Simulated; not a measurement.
**MgHClO (model structure): second-harmonic generation and kin**

Aim: the second-order susceptibility of MgHClO (model structure), which has no centre of inversion. The structure is a model built here, which may or may not match a known phase.

Calculated with an electronic-structure code; DFT, PBE, plane-wave PAW, default files, scalar-relativistic, independent-particle optical response without local fields.

### Step 1. The structure

The cell holds 4 atoms: 1 Cl, 1 Mg, 1 O and 1 H. Its edges and angles: a = 3.636 Å, b = 3.636 Å, c = 30.635 Å, α = 90.0°, β = 90.0°, γ = 60.0°. All Cd replaced by Mg in a single layer of CdHClO. Vacuum lies along c. The height across the vacuum is the one that the program set for its solve, not the one typed.

### Step 2. Relaxation

The structure was built or cut out here, so it is relaxed before any spectrum is computed.

This step: DFT, PBE, plane-wave PAW, default files, scalar-relativistic, relaxation.

Contents of input.yaml:

```yaml
crystal:
  lattice:
    - [3.63595172, 0.0, 0.0]
    - [1.81797586, 3.14882656, 0.0]
    - [0.0, 0.0, 19.44460935]
  atoms:
    - { symbol: Cl, position: [0.33333333, 0.33333333, 0.41212232] }
    - { symbol: Mg, position: [0.0, 0.0, 0.49804774] }
    - { symbol: O, position: [0.66666667, 0.66666667, 0.54048063] }
    - { symbol: H, position: [0.66666667, 0.66666667, 0.58787768] }
  periodic: [true, true, false]
kpoints:
  mp_grid: { grid: [8, 8, 1] }
scf:
  occupations: { method: fermi_dirac, width: 0.05 }
hamiltonian:
  xc: pbe
  pseudopotentials: { kind: paw }
output:
  forces: true
  stress: true
relax:
  f_tol: 0.02
  max_steps: 50
  cell: {}
```

Run with:

```sh
dft run input.yaml --threads 4 --pin off --max-ram 8192MiB --backend cpu --events-out ev --progress --plain --runs-dir out
```

Numbers of over 12 decimals in the logs are rounded to 6 here.

The log of the run:

```text
[...]
cell:  # Å, volume = 309.8263 Å³
    - [3.417314, -8.091206946996596e-18, 0]
    - [1.708657, 2.959481, 0]
    - [0, 0, 30.634989]
  atoms:
    - { symbol: Cl, position: [0.333333, 0.333333, 0.263640] }
    - { symbol: Mg, position: [4.666030891341369e-17, 1.1275702593849246e-16, 0.311604] }
    - { symbol: O, position: [0.666667, 0.666667, 0.343518] }
    - { symbol: H, position: [0.666667, 0.666667, 0.375131] }
[key lines of the parts left out:]
SCF converged after 7 iterations
Free energy (F): -3590.987320 eV
Fermi energy:    -4.515600 eV
P = ½ c Tr σ = -0.0164 N/m
```

Run time: 14 s. Hardware: 4 threads of Arm Neoverse V2, shared host; peak memory 0.52 GiB; 46 s of CPU time.

With the open boundary the program solves in a cell lengthened to 30.6 Å along the normal; volumes below are of that cell.

Relaxation path:

| step | energy less that of the first step (eV) | largest force component (eV/Å) | volume (Å³) |
| --- | --- | --- | --- |
| 1 | 0.0000 | 2.9408 | 350.74 |
| 2 | -0.3695 | 1.0470 | 330.79 |
| 3 | -0.4429 | 0.3338 | 323.92 |
| 4 | -0.4662 | 0.2643 | 314.38 |
| 5 | -0.4710 | 0.0979 | 310.50 |
| 6 | -0.4710 | 0.0178 | 310.99 |
| 7* | -0.4643 | 0.0137 | 310.99 |
| 8 | -0.4649 | 0.0047 | 309.83 |
| 9* | -0.4645 | 0.0046 | 309.83 |

Relaxation steps marked * repeat the geometry before them on a plane-wave basis chosen anew for their cell, so energy and pressure can jump there.

The run keeps the 6 symmetry operations that it works with, so distortions that break them were not tested.

| cell as run | before | after | change |
| --- | --- | --- | --- |
| a (Å) | 3.636 | 3.417 | -6.0 % |
| b (Å) | 3.636 | 3.417 | -6.0 % |

The atoms that moved most (Å, along periodic axes as changes of fractional coordinates times the final cell, across vacuum about the mean position):

| atom | dx | dy | dz | length |
| --- | --- | --- | --- | --- |
| Mg2 | 0.000 | 0.000 | -0.138 | 0.138 |
| Cl1 | 0.000 | 0.000 | 0.063 | 0.063 |
| H4 | 0.000 | 0.000 | 0.061 | 0.061 |
| O3 | 0.000 | 0.000 | 0.014 | 0.014 |

The relaxation ends with a largest force component of 0.0046 eV/Å.

### Step 3. Ground state and bands

First the ground state: is it a metal or has it a gap?

This step: DFT, PBE, plane-wave PAW, default files, scalar-relativistic, ground state.

Contents of input.yaml:

```yaml
crystal:
  lattice:
    - [3.4173143825, 0.0, 0.0]
    - [1.7086571912, 2.959481068, 0.0]
    - [0.0, 0.0, 30.6349886327]
  atoms:
    - { symbol: Cl, position: [0.3333333333, 0.3333333333, 0.2636396766] }
    - { symbol: Mg, position: [0.0, 0.0, 0.311603802] }
    - { symbol: O, position: [0.6666666667, 0.6666666667, 0.3435177995] }
    - { symbol: H, position: [0.6666666667, 0.6666666667, 0.3751314104] }
  periodic: [true, true, false]
kpoints:
  mp_grid: { grid: [9, 9, 1] }
  band_path:
    path:
      - [0.0, 0.0, 0.0]
      - [0.0, -0.5, 0.0]
      - [0.33333333, -0.33333333, 0.0]
      - [0.0, 0.0, 0.0]
    npoints: 20
scf:
  occupations: { method: fermi_dirac, width: 0.05 }
  n_extra_bands: 8
hamiltonian:
  xc: pbe
  pseudopotentials: { kind: paw }
output:
  forces: true
  stress: true
  populations: true
  write_bands: true
```

The log of the run:

```text
[...]
Crystal: 4 atoms, lattice volume = 309.826 Å³
Basis set: ecut = 420 eV, 6079 PW (Γ), exchange–correlation on 48×48×432 points (8 copies of the dense FFT grid, shifted against one another)
Bands: 20, of which v1, the nominal top of the filled ones, is band 12 counted from 1 (11 counted from 0)
[...]
k-points: 12 of 81 (time reversal used)
[...]
SCF 1 converged in 7 iterations: F = -3590.987285 eV  dr2 = 1.51e-8
[...]
SCF converged after 7 iterations
Free energy (F): -3590.987285 eV
[...]
Fermi energy:    -4.513262 eV
[...]
```

Wall time 7.8 s (4 threads); peak memory 0.59 GiB.

This step gave:

```
free energy                  : -3590.9873 eV
Fermi energy                 : -4.513 eV
gap by band count            : 2.340 eV
electrons                    : 24
symmetry operations          : 6
gap on the k-mesh            : 2.340 eV
gap on the path              : 2.340 eV
least direct gap on the path : 2.340 eV
```

There is a gap, 2.34 eV on the path.

### Step 4. Spectrum

With the density converged, the vertical transitions are summed over the zone.

This step: DFT, PBE, plane-wave PAW, default files, scalar-relativistic, independent-particle optical response without local fields.

input.yaml, the sections that differ from step 3:

```yaml
kpoints:
  mp_grid: { grid: [9, 9, 1] }
scf:
  occupations: { method: fixed }
output:
  optics:
    e_range: [0, 12]
    de: 0.05
    sigma: 0.1
    nscf_kmesh: { grid: [18, 18, 1] }
    bands: { spectra_wanted_up_to: 12 }
# crystal, hamiltonian: as in step 3
```

The log of the run:

```text
[...]
Crystal: 4 atoms, lattice volume = 309.826 Å³
Basis set: ecut = 420 eV, 6079 PW (Γ)
Bands: 16, of which v1, the nominal top of the filled ones, is band 12 counted from 1 (11 counted from 0)
Symmetry: 6 space group operations
[...]
k-points: 12 of 81 (time reversal used)
[...]
SCF iter   1: F=—  HF=-3590.987614 eV  |F-HF|=—  |Δ(HF+E_count)|=         —  Δρ=1.30e-3  dr2=6.46e-3  ethr=1.77e-3  ⟨swp⟩=6.2  Hψ=975  notcnv=0  defer=23
[...]
SCF iter  10: F=-3590.987330 eV  HF=-3590.987330 eV  |F-HF|=1.50e-11  |Δ(HF+E_count)|=  1.96e-11  Δρ=4.12e-8  dr2=4.24e-12  ethr=1.00e-12  ⟨swp⟩=14.4  Hψ=1220  notcnv=0
SCF 1 converged in 10 iterations: F = -3590.987330 eV  dr2 = 4.24e-12
[...]
NSCF: frozen V_eff on 37 k-points
[...]
output.optics: what the bands over the 46 summed would add to eps1, eps2 and the energy-loss function is held between a lower and an upper bound (8 Lanczos steps). eps1, eps2 and their loss function (loss_summed_bands) are given on every row as the summed bands alone make them. Along an axis, on a row where the two bounds hold the loss function to about 1 % of the greater of itself and 0.5 % of |1/eps|, its cell (loss_completed) is given, with the completed eps1 and eps2 that it is formed of (a cell that is left empty reads nan in the table and null in the record). The two bounds hold it so along every axis on all 241 rows up to 12.000 eV. [rest of the remark cut]
SCF converged after 10 iterations
Free energy (F): -3590.987330 eV
[...]
Internal energy: -3590.987330 eV  (E = F + TS)
E sigma→0 (E₀):  -3590.987330 eV
Fermi energy:    -5.710816 eV
[...]
--- Band table (eV; the first three rows and the last of 12) ---
  k-point 0: bands = [... 8 lower, -7.5172, -7.5172, -5.7108, -5.7108, -3.3690 (-3.3690°), -1.9886, -1.1054, 0.0186]
  k-point 1: bands = [... 8 lower, -7.5608, -7.2948, -6.1746, -5.7949, -3.1313 (-3.1313°), -1.7680, -0.8618, 0.2799]
  k-point 2: bands = [... 8 lower, -7.6693, -7.2088, -7.0362, -5.9953, -2.4965 (-2.4965°), -1.1236, -0.1837, 0.9961]
  k-point 11: bands = [... 8 lower, -8.8438, -7.8107, -7.7803, -6.6553, 1.0611, 2.0534 (2.0534°), 2.3496, 3.0475]
  ° read free of the cell's end (the report's vacuum.weakly_bound_levels)
```

Run time: 51 s. Hardware: 4 threads; peak memory 1.2 GiB.

The column dr2 measures how far the density is from self-consistency, as an energy; F and HF (Harris–Foulkes) agree once it is small.

Read-outs, printed or worked out from the files:

- static polarisability along x: 0.8954 Å
- onset (0.5 % absorbance, or the direct gap if higher): 4.072 eV
- strongest absorbance peak: 11.47 eV
- peak absorbance: 16.21 %
- least direct gap on the mesh: 2.342 eV
- bands summed: 46
- spectra valid up to: 17.00 eV
- program's estimate of the k-sum error in Im epsilon: 0.07 %
- electrons in the f-sum: 9.646

The absorbance of the free sheet, E ∥ x or y has structure finer than the step of the table below, so its rows give means over 0.5 eV, whole bins alone (the curve runs from 0 to 12 eV). Peaks (eV: height): 9.35: 13.4, 9.90: 12.7, 10.80: 11.6, 11.45: 16.2.

The absorbance of the free sheet, E ∥ x or y by photon energy; means over each step:

| photon energy (eV) | absorbance of the free sheet, E ∥ x or y (%) |
| --- | --- |
| 2.0 | 0.00132 |
| 2.5 | 0.119 |
| 3.0 | 0.0925 |
| 3.5 | 0.0761 |
| 4.0 | 0.382 |
| 4.5 | 0.772 |
| 5.0 | 0.662 |
| 5.5 | 0.671 |
| 6.0 | 0.830 |
| 6.5 | 1.19 |
| 7.0 | 1.53 |
| 7.5 | 2.39 |
| 8.0 | 3.53 |
| 8.5 | 8.66 |
| 9.0 | 10.8 |
| 9.5 | 11.7 |
| 10.0 | 11.6 |
| 10.5 | 9.26 |
| 11.0 | 10.0 |
| 11.5 | 14.5 |

### Step 5. Second-order susceptibility

Perturbation theory gives the static χ(2) as a third derivative of the energy, with local fields and without empty bands; it vanishes with a centre of inversion.

This step: DFT, PBE, plane-wave PAW, default files, scalar-relativistic, static second-order response by perturbation theory.

input.yaml, as its differences from that of step 4:

```diff
@@ -18,8 +18,3 @@
   pseudopotentials: { kind: paw }
-output:
-  optics:
-    e_range: [0, 12]
-    de: 0.05
-    sigma: 0.1
-    nscf_kmesh: { grid: [18, 18, 1] }
-    bands: { spectra_wanted_up_to: 12 }
+dielectric:
+  raman: true
```

The log of the run:

```text
[...]
Crystal: 4 atoms, lattice volume = 309.826 Å³
Basis set: ecut = 420 eV, 6079 PW (Γ), exchange–correlation on 48×48×432 points (8 copies of the dense FFT grid, shifted against one another)
Bands: 16, of which v1, the nominal top of the filled ones, is band 12 counted from 1 (11 counted from 0)
[...]
k-points: 25 of 81 (irreducible under 2 space group operations, time reversal used)
[...]
SCF 1 converged in 9 iterations: F = -3590.987285 eV  dr2 = 6.20e-11
[...]
DFPT response loops at Γ: preconditioner auto → none (the input reference at scf.mixing.eps_inf says where Resta's filter doesn't serve); β = 0.50; Broyden in place of MSR1
[...]
Bands: 13, of which v1, the nominal top of the filled ones, is band 12 counted from 1 (11 counted from 0)
k-points: 30 of 100 (irreducible under 2 space group operations, time reversal used)
[...]
SCF 1 converged in 7 iterations: F = -3590.986410 eV  dr2 = 2.05e-11
[...]
SCF converged after 9 iterations
Free energy (F): -3590.987285 eV
[...]
Fermi energy:    -5.710871 eV
[...]
ε∞ (high-frequency dielectric tensor):
[...]
α∞ (the layer's polarisability for a field applied outside it; Å, Gaussian; ε∞ is over the cell's 30.635 Å):
[...]
solved inside a basis spanned on kpoints, on 10×10×1 k-points: ε∞ is read to err by 1.7e-3, Z* by 1.1e-2 e (field_mesh: kpoints solves on kpoints); Z* is corrected for what the basis lacks
[...]
```

Run time: 3.4 min. Hardware: 4 threads; peak memory 1.7 GiB.

Numbers from this step:

```
largest chi(2) component at low energy : 2.444 nm pm/V
```

Static second-order susceptibility; symmetry ties some of these components together, cell value times cell height. Chi2, by row:

| component | χ(2) (nm·pm/V) |
| --- | --- |
| xxy | -1.83 |
| xxz | -2.44 |
| yyy | 1.83 |
| yyz | -2.44 |
| zzz | -0.84 |

### Step 6. Outcome

| Quantity | Value |
| --- | --- |
| gap on the path | 2.34 eV |
| least direct gap on the path | 2.34 eV |
| static polarisability along x | 0.895 Å |
| onset (0.5 % absorbance, or the direct gap if higher) | 4.07 eV |
| strongest absorbance peak | 11.5 eV |
| peak absorbance | 16.2 % |
| largest chi(2) component at low energy (second-order susceptibility) | 2.44 nm pm/V |

**Reading.** The largest component at low energy is 2.44 nm pm/V. In the base spectrum excitons and phonon-assisted transitions are missing, and so are local fields; PBE gaps are as a rule too small, which pulls the onset down and the polarisability up. In the base run ε includes the program's bounded estimate of what the bands above those summed add. In the base run the cell is 30.6 Å high, and the in-plane polarisability is (ε − 1) times that height over 4π; a run in another cell uses its own height. Besides steps told in other documents, this task had 1 step that ran out of time; those not told in a step above aren't shown.

[Logs are printed without paths, hosts, clocks, repeated set-up lines and the standing remarks that a program may print on its own settings, such as how far it seeks lower states.]

[Hosts, paths, dates, database ids (printed as entryN), source tags and the programs' standing remarks are cut or masked in the printed files.]
